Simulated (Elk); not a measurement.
## Electronic structure of magnetic GdBi2Ru2

How do the spin channels of GdBi2Ru2 fill?

Method: LDA (Perdew-Wang) with U = 6.70 eV, J = 0.70 eV on Gd f; all-electron APW+lo, Dirac cores, scalar-relativistic bands, in Elk 11.2.3 (patched build).

## 1. Starting point

It takes space group I4/mmm (No. 139, tetragonal). Conventional cell: a = 4.219 Å, b = 4.219 Å, c = 10.177 Å, α = 90.00°, β = 90.00°, γ = 90.00°. Nearest to Gd lie 8 Bi at 3.26 Å and 8 Ru at 3.31 Å. Nearest to Bi lie 4 Ru at 2.45 Å and 1 Bi at 2.61 Å and 4 Gd at 3.26 Å. Nearest to Ru lie 4 Bi at 2.45 Å and 4 Ru at 2.98 Å and 4 Gd at 3.31 Å. invented: CeP2Ru2 (I4/mmm) with Gd for Ce, Bi for P. Farther neighbours are not listed.

The cell is a made-up one and need not be a known phase.

## 2. Ground-state run

Bands and densities of states are read from a converged potential, so the magnetic state comes first.

This is the lowest of the starts that converged (ferro +).

Moments are seeded by fields in the spheres (the last three columns under atoms), set against the wanted direction and reduced each loop.

elk.in

```
tasks
  0

xctype
  3

rgkmax
  7.0

nempty
  8

swidth
  0.003

reducebf
  0.6

epsengy
  1e-05

maxscl
  100

lmaxi
  2

spinpol
  .true.

sppath
  './'

avec
  -3.98666071882 3.98666071882 9.61594319475
  3.98666071882 -3.98666071882 9.61594319475
  3.98666071882 3.98666071882 -9.61594319475

atoms
  3
  'Gd.in'
  1
  0.0000000000 0.0000000000 0.0000000000   0.000000 0.000000 -0.750000
  'Bi.in'
  2
  0.3715346500 0.3715346500 0.0000000000   0.000000 0.000000 0.000000
  0.6284653500 0.6284653500 0.0000000000   0.000000 0.000000 0.000000
  'Ru.in'
  2
  0.7500000000 0.2500000000 0.5000000000   0.000000 0.000000 0.000000
  0.2500000000 0.7500000000 0.5000000000   0.000000 0.000000 0.000000

ngridk
  8 8 8

dft+u
  1 1
  1 3 0.246220 0.025725
```

Command:

```console
OMP_NUM_THREADS=4 elk
```

Numbers of over 12 decimals in the logs are rounded to 6 here.

Log:

```text
Warning(init1): few empty states an atom for a second variation :    8.000000000
 they are its basis, with spin, DFT+U, afieldc (12 by default), in Hartree-Fock and RDMFT; 30 and more for pressures
Warning(gndstate): core states of species 2 leak from the muffin-tin :   0.6037044594E-02
Warning(gndstate): forces or DFT+U at lmaxo under 8 : 6
  [figures from our tests cut]: type lmaxo 8 and lmaxapw 10

--- INFO.OUT ---
┌─────────────────────────┐
│ Elk code version 11.2.3 │
└─────────────────────────┘

All units are atomic (Hartree, Bohr, etc.)

┌─────────────────────────────────────────────────┐
│ Ground-state run starting from atomic densities │
└─────────────────────────────────────────────────┘

Lattice vectors :
  -3.986660719       3.986660719       9.615943195
   3.986660719      -3.986660719       9.615943195
   3.986660719       3.986660719      -9.615943195

Species : 1 (Gd)
 parameters loaded from : Gd.in
 name : gadolinium
 nuclear charge    :   -64.00000000
 electronic charge :    64.00000000
 atomic mass :    286649.2145
 muffin-tin radius :    2.800000000
 number of radial points in muffin-tin :    697
 inner part over the whole radius :   0.9876862568E-02
 number on inner part of muffin-tin    :    499
 approximate nuclear radius :   0.9600684756E-04
 number of mesh points to nuclear radius :    256
 atomic positions (lattice), magnetic fields (Cartesian) :
  1 :   0.00000000  0.00000000  0.00000000    0.00000000  0.00000000 -0.75000000

Species : 2 (Bi)
 parameters loaded from : Bi.in
 name : bismuth
 nuclear charge    :   -83.00000000
 electronic charge :    83.00000000
 atomic mass :    380947.9285
 muffin-tin radius :    2.370315540
 number of radial points in muffin-tin :    697
 inner part over the whole radius :   0.9980294477E-02
 number on inner part of muffin-tin    :    499
 approximate nuclear radius :   0.1052171418E-03
 number of mesh points to nuclear radius :    266
 atomic positions (lattice), magnetic fields (Cartesian) :
  1 :   0.37153465  0.37153465  0.00000000    0.00000000  0.00000000  0.00000000
  2 :  -0.37153465 -0.37153465  0.00000000    0.00000000  0.00000000  0.00000000

Species : 3 (Ru)
 parameters loaded from : Ru.in
 name : ruthenium
 nuclear charge    :   -44.00000000
 electronic charge :    44.00000000
 atomic mass :    184239.3393
 muffin-tin radius :    2.201007287
 number of radial points in muffin-tin :    597
 inner part over the whole radius :   0.9914699389E-02
 number on inner part of muffin-tin    :    423
 approximate nuclear radius :   0.8462081736E-04
 number of mesh points to nuclear radius :    214
 atomic positions (lattice), magnetic fields (Cartesian) :
  1 :  -0.25000000  0.25000000  0.50000000    0.00000000  0.00000000  0.00000000
  2 :   0.25000000 -0.25000000  0.50000000    0.00000000  0.00000000  0.00000000

Total number of atoms per unit cell :    5
Total muffin-tin volume :    292.8467284
 ratio of muffin-tin to unit cell volume :   0.4790379743

Spin treatment :
 spin-polarised
 global magnetic field (Cartesian) :    0.000000000       0.000000000       0.000000000
 collinear magnetisation in z-direction

Number of Bravais lattice symmetries :   16
Number of crystal symmetries         :   16
Crystal has inversion symmetry
Real symmetric eigensolver will be used

k-point grid :      8     8     8
k-point offset :    0.000000000       0.000000000       0.000000000
k-point set is reduced with full crystal symmetry group
Total number of k-points :       59

Muffin-tin radius times maximum |G+k| :    7.000000000
 using average radius
Maximum |G+k| for APW functions       :    2.930673907
Maximum (1/2)|G+k|²                   :    4.294424774
Maximum |G| for potential and density :    12.00000000
Constant for pseudocharge density :    8
 order of it for each species :   15  15  15
 order of it for pair densities of each species (exact exchange by exxq0 0: 15) :   13   9   8
Radial integration step length :    1

G-vector grid sizes :     45    45    45
Number of G-vectors :    17777

Maximum angular momentum used for
 APW functions            :    8
 outer part of muffin-tin :    6
 inner part of muffin-tin :    2

Number of empty states         :     40
Total number of valence states :    162
Total number of core states    :    238

Third-order local-orbitals added for an l without core states : T
Total number of local-orbitals :    100

Exchange-correlation functional :      3     0     0
 Perdew-Wang/Ceperley-Alder, Phys. Rev. B 45, 13244 (1992)
 gradient requirement :    0
 local density approximation (LDA)

DFT+U calculation
 fully localised limit (FLL)
 see Phys. Rev. B 52, R5467 (1995)
 species : 1 (Gd), l = 3, U =   0.24622000, J =   0.02572500

Smearing type :    3
 Fermi-Dirac
Smearing width :   0.3000000000E-02
Effective electronic temperature (K) :    947.3250744

Mixing type :    3
 Broyden mixing, J. Phys. A: Math. Gen. 17, L317 (1984)

Kohn-Sham potential initialised from atomic data

┌──────────────────────────────┐
│ Self-consistent loop started │
└──────────────────────────────┘

┌─────────────────┐
│ Loop number : 1 │
└─────────────────┘

Energies :
 Fermi                       :     0.310573
 sum of occupied eigenvalues :     -39050.231333428
 electron kinetic            :      72160.089303438
 core electron kinetic       :      71377.371879639
 Coulomb                     :     -134352.64913196
 Coulomb potential           :     -109465.84728568
 nuclear-nuclear             :     -5961.3820094903
 electron-nuclear            :     -147453.92250029
 Hartree                     :      19062.655377817
 Madelung                    :     -79619.725489120
 xc potential                :     -1743.9771834588
 xc effective B-field        :    -0.473601
 external B-field            :      0.000000
 exchange                    :     -1244.7075458217
 correlation                 :     -32.168820439617
 DFT+U                       :     0.781393
 electron entropic           :    -0.71830198638956E-02
 total energy                :     -63468.661985271
 (external B-field energy excluded from total)

Density of states at Fermi energy :    229.3445329
 (states/Hartree/unit cell)

Estimated indirect band gap :   0.3339801867E-03
 from k-point 55 to k-point 37
Estimated direct band gap   :   0.2260777172E-02
 at k-point 36

Charges :
 core                        :    238.0000000
 valence                     :    80.00000000
 interstitial                :    10.91798335
 muffin-tins (core leakage)
  species : 1 (Gd)
   atom 1                    :    62.85300224     (  0.5620418960E-05)
  species : 2 (Bi)
   atom 1                    :    80.40334548     (  0.6415812657E-02)
   atom 2                    :    80.40334548     (  0.6415812657E-02)
  species : 3 (Ru)
   atom 1                    :    41.71116172     ( -0.3787680011E-05)
   atom 2                    :    41.71116172     ( -0.3787680011E-05)
 total in muffin-tins        :    307.0820166
 total calculated charge     :    317.9859612
 total charge                :    318.0000000
 error                       :   0.1403875616E-01

Moments :
 interstitial                :   0.4690545278E-01
 muffin-tins
  species : 1 (Gd)
   atom 1                    :    6.078136564
  species : 2 (Bi)
   atom 1                    :  -0.8180930254E-02
   atom 2                    :  -0.8180930254E-02
  species : 3 (Ru)
   atom 1                    :  -0.1419055152E-02
   atom 2                    :  -0.1419055152E-02
 total in muffin-tins        :    6.058936593
 total moment                :    6.105842045

[... earlier loops left out ...]

┌──────────────────┐
│ Loop number : 29 │
└──────────────────┘

Energies :
 Fermi                       :     0.479247
 sum of occupied eigenvalues :     -39014.514738559
 electron kinetic            :      72160.120080916
 core electron kinetic       :      71381.960569944
 Coulomb                     :     -134352.10139163
 Coulomb potential           :     -109480.42349761
 nuclear-nuclear             :     -5961.3820094903
 electron-nuclear            :     -147438.64562312
 Hartree                     :      19047.926240977
 Madelung                    :     -79611.889642828
 xc potential                :     -1693.5560404000
 xc effective B-field        :    -0.655281
 external B-field            :      0.000000
 exchange                    :     -1244.3914995071
 correlation                 :     -32.147569090872
 DFT+U                       :     0.767545
 electron entropic           :    -0.18253845591389E-02
 total energy                :     -63467.754659658
 (external B-field energy excluded from total)

Density of states at Fermi energy :    60.93085687
 (states/Hartree/unit cell)

Estimated indirect band gap :   0.8471395508E-03
 from k-point 14 to k-point 46
Estimated direct band gap   :   0.2394502385E-02
 at k-point 46

Charges :
 core                        :    238.0000000
 valence                     :    80.00000000
 interstitial                :    10.94763142
 muffin-tins (core leakage)
  species : 1 (Gd)
   atom 1                    :    62.12843661     (  0.5348806205E-05)
  species : 2 (Bi)
   atom 1                    :    80.49133253     (  0.6037044594E-02)
   atom 2                    :    80.49133253     (  0.6037044594E-02)
  species : 3 (Ru)
   atom 1                    :    41.97063345     ( -0.3838078669E-05)
   atom 2                    :    41.97063345     ( -0.3838078669E-05)
 total in muffin-tins        :    307.0523686
 total calculated charge     :    317.9867010
 total charge                :    318.0000000
 error                       :   0.1329896080E-01

Moments :
 interstitial                :   0.1246800523
 muffin-tins
  species : 1 (Gd)
   atom 1                    :    7.115661557
  species : 2 (Bi)
   atom 1                    :  -0.8686419940E-02
   atom 2                    :  -0.8686419940E-02
  species : 3 (Ru)
   atom 1                    :  -0.2492745862E-02
   atom 2                    :  -0.2492745862E-02
 total in muffin-tins        :    7.093303226
 total moment                :    7.217983278

┌──────────────────────────────┐
│ Self-consistent loop stopped │
└──────────────────────────────┘

Warning : core states of species 2 leak from the muffin-tin :   0.6037044594E-02

Warning : forces or DFT+U at lmaxo under 8 : 6

Wrote STATE.OUT
```

Elapsed: 6.6 min, on 4 threads of Arm Neoverse V1, shared host; peak memory 0.37 GiB.

Spin moment in the muffin-tin sphere by atom:

```
atom  spin moment in the muffin-tin sphere (μB)
 Gd1                                       7.12
 Bi2                                      -0.01
 Bi3                                      -0.01
 Ru4                                       0.00
 Ru5                                       0.00
```

Numbers from this step:

```yaml
density_of_states_at_the_fermi_level: 2.239 states/eV/cell
moment_between_the_spheres: 0.1247 μB
magnetization: 7.218 μB
final_state: ferromagnetic
```

## 3. Levels along a path and on the mesh

The potential is kept. Point names follow a standard table for this cell's lattice and can differ from other conventions. The density of states is interpolated from the levels on the mesh (so its value at the Fermi level can differ from the smeared one of the ground-state run), and the bands are solved anew along a path of special points.

Changes to elk.in since step 2:

```diff
@@ -1,3 +1,7 @@
 tasks
-  0
+  10
+  20
+  15
+  33
+  73
 
@@ -42,3 +46,3 @@
   1
-  0.0000000000 0.0000000000 0.0000000000   0.000000 0.000000 -0.750000
+  0.0000000000 0.0000000000 0.0000000000   0.000000 0.000000 -0.000750
   'Bi.in'
@@ -58 +62,22 @@
   1 3 0.246220 0.025725
+
+wplot
+  300 60 1
+  -0.35000 0.25000
+
+plot1d
+  7 84
+  0.00000000 0.00000000 0.00000000
+  0.00000000 0.00000000 0.50000000
+  0.25000000 0.25000000 0.25000000
+  0.00000000 0.50000000 0.00000000
+  0.00000000 0.00000000 0.00000000
+  0.50000000 0.50000000 -0.50000000
+  0.29297093 0.70702907 -0.29297093
+
+plot3d
+  0 0 0
+  1 0 0
+  0 1 0
+  0 0 1
+  30 30 30
```

Command:

```console
OMP_NUM_THREADS=4 elk
```

Log:

```text
┌─────────────────────────────────┐
│ Elk code version 11.2.3 started │
└─────────────────────────────────┘

┌───────────────────┐
│ Current task : 10 │
└───────────────────┘
Info(checkmt): changed muffin-tin radius of species 2 (Bi) from   2.8000 to   2.3703
Info(checkmt): changed muffin-tin radius of species 3 (Ru) from   2.6000 to   2.2010

Info(writedos):
 Total density of states written to TDOS.OUT

 Partial density of states written to PDOS_Sss_Aaaaa.OUT
 for all species and atoms

 Spin-quantisation axis :    0.000000000       0.000000000       1.000000000

 Eigenvalues of a random matrix symmetrised with the site
 symmetries in the Yₗₘ basis written to ELMIREP.OUT for all
 species and atoms. Degenerate eigenvalues correspond to
 irreducible representations of each site symmetry group

 Interstitial density of states written to IDOS.OUT

 Fermi energy is at zero in plots

 DOS units are states/Hartree/unit cell

┌───────────────────┐
│ Current task : 20 │
└───────────────────┘

Info(bandstr):
 Band structure plot written to BAND.OUT

 Fermi energy is at zero in plot

 Vertex location lines written to BANDLINES.OUT

┌───────────────────┐
│ Current task : 15 │
└───────────────────┘

Warning(init1): few empty states an atom for a second variation :    8.000000000
 they are its basis, with spin, DFT+U, afieldc (12 by default), in Hartree-Fock and RDMFT; 30 and more for pressures

Info(writelsj):
 muffin-tin L, S and J expectation values written to LSJ.OUT

┌───────────────────┐
│ Current task : 33 │
└───────────────────┘

Info(rhoplot): 3D density plot written to RHO3D.OUT

┌───────────────────┐
│ Current task : 73 │
└───────────────────┘

Info(vecplot):
 3D magnetisation density written to MAG3D.OUT

┌──────────────────┐
│ Elk code stopped │
└──────────────────┘
```

Run time: 56 s. Hardware: 4 threads; peak memory 0.39 GiB.

Electronic bands along the path, in eV, zero at the Fermi level; # counts the bands kept:

```csv
point,#19,#20,#21,#22,#42,#43,#44,#45
Γ,-1.51,-0.73,0.53,1.42,-1.20,-0.58,0.54,1.50
0.52 of the way,-1.43,-0.94,-0.08,0.90,-1.40,-0.67,0.18,0.98
X,-1.14,-1.01,0.66,0.99,-1.11,-1.02,0.67,1.04
0.43 of the way,-1.13,-0.99,0.73,0.95,-1.11,-1.01,0.74,1.00
P,-1.13,-1.06,0.84,0.84,-1.11,-1.07,0.87,0.87
0.47 of the way,-1.13,-0.31,0.88,0.90,-1.01,-0.20,0.98,1.00
N,-1.45,-0.30,1.39,1.95,-1.25,0.01,1.50,1.75
halfway,-1.26,-0.59,0.18,1.07,-1.19,-0.36,0.43,1.33
Γ,-1.51,-0.73,0.53,1.42,-1.20,-0.58,0.54,1.50
halfway,-0.90,0.24,0.54,1.35,-0.91,0.50,0.54,1.95
M,-0.25,0.45,1.18,1.28,0.14,0.46,1.51,2.00
halfway,0.38,0.72,1.35,1.76,0.54,0.87,1.69,1.81
S,-0.01,0.24,0.46,1.96,0.25,0.30,0.48,2.07
```

The density of states has structure finer than the step of the table below, so its rows give means over 1 eV, whole bins alone (the curve runs from -9.52 to 6.75 eV). Peaks (eV: height): up -8.7: 42.9; down -5.1: 3.99, 2.3: 27.2; Gd1 f up -8.7: 42.5; Gd1 f down 2.3: 25.3; Bi2 p up -6.5: 0.201, -5.9: 0.222, -5.2: 0.458, -4.4: 0.236.

Table of density of states by energy, zero at the Fermi level; means over each step; 7 of 8 lines; values in states/eV/cell:

| energy (eV) | up | down | Gd1 f up | Gd1 f down | Bi2 p up | Bi2 p down | Ru4 d up |
| --- | --- | --- | --- | --- | --- | --- | --- |
| -9 | 6.94 | 0 | 6.87 | 0 | 0.00242 | 0 | 0.00178 |
| -8 | 0.0636 | 8.9e-5 | 0.0627 | 0 | 4.4e-5 | 1.0e-5 | 3.9e-5 |
| -7 | 0.704 | 0.548 | 0.00508 | 6.4e-4 | 0.0791 | 0.0643 | 0.0512 |
| -6 | 1.17 | 1.28 | 0.00582 | 0.00185 | 0.125 | 0.140 | 0.114 |
| -5 | 1.57 | 1.45 | 0.00531 | 0.00262 | 0.175 | 0.165 | 0.213 |
| -4 | 2.52 | 2.53 | 0.00857 | 0.00721 | 0.152 | 0.167 | 0.528 |
| -3 | 1.95 | 1.95 | 0.00469 | 0.00563 | 0.0621 | 0.0641 | 0.483 |
| -2 | 2.69 | 2.73 | 0.00586 | 0.0113 | 0.0293 | 0.0315 | 0.832 |
| -1 | 1.45 | 1.41 | 0.00439 | 0.0115 | 0.0161 | 0.0170 | 0.424 |
| 0 | 1.20 | 1.13 | 0.00445 | 0.0257 | 0.0209 | 0.0226 | 0.269 |
| 1 | 1.62 | 1.59 | 0.00433 | 0.103 | 0.0359 | 0.0423 | 0.372 |
| 2 | 1.49 | 7.37 | 0.00516 | 6.06 | 0.0296 | 0.0320 | 0.111 |
| 3 | 1.83 | 2.01 | 0.00711 | 0.534 | 0.0494 | 0.0332 | 0.139 |
| 4 | 1.03 | 1.74 | 0.00576 | 0.0761 | 0.0495 | 0.0551 | 0.103 |
| 5 | 1.99 | 1.53 | 0.0167 | 0.0414 | 0.141 | 0.0948 | 0.157 |
| 6 | 0.823 | 1.53 | 0.00873 | 0.0319 | 0.0504 | 0.102 | 0.0534 |

## 4. Results

| Item | Value |
| --- | --- |
| state | ferromagnetic |
| largest moment | 7.12 μB |

Right at the Fermi level (the table gives means over its steps) the density of states is 1.1 states/eV a cell for spin up and 1.1 for spin down. Within the window shown, the centres of the Gd1 f states of the two spins lie 11 eV apart, a rough measure of the splitting of the spins, to which the U adds. The state is the lowest of the starts that converged; no opposed start was among them. These are Kohn–Sham levels without spin–orbit coupling. The f shell is half filled, so the spin-only picture is fair.

[Logs and program files are shortened in this print: banners, set-up blocks, solver, clock and traceback lines can be left out without a mark of their own.]

[Logs are printed without paths, hosts, clocks, repeated set-up lines and the standing remarks that a program may print on its own settings, such as how far it seeks lower states.]

[Hosts, paths, dates, database ids (printed as entryN), source tags and the programs' standing remarks are cut or masked in the printed files.]

[Where a cell is said to come from a database of computed structures, the database is the Materials Project.]
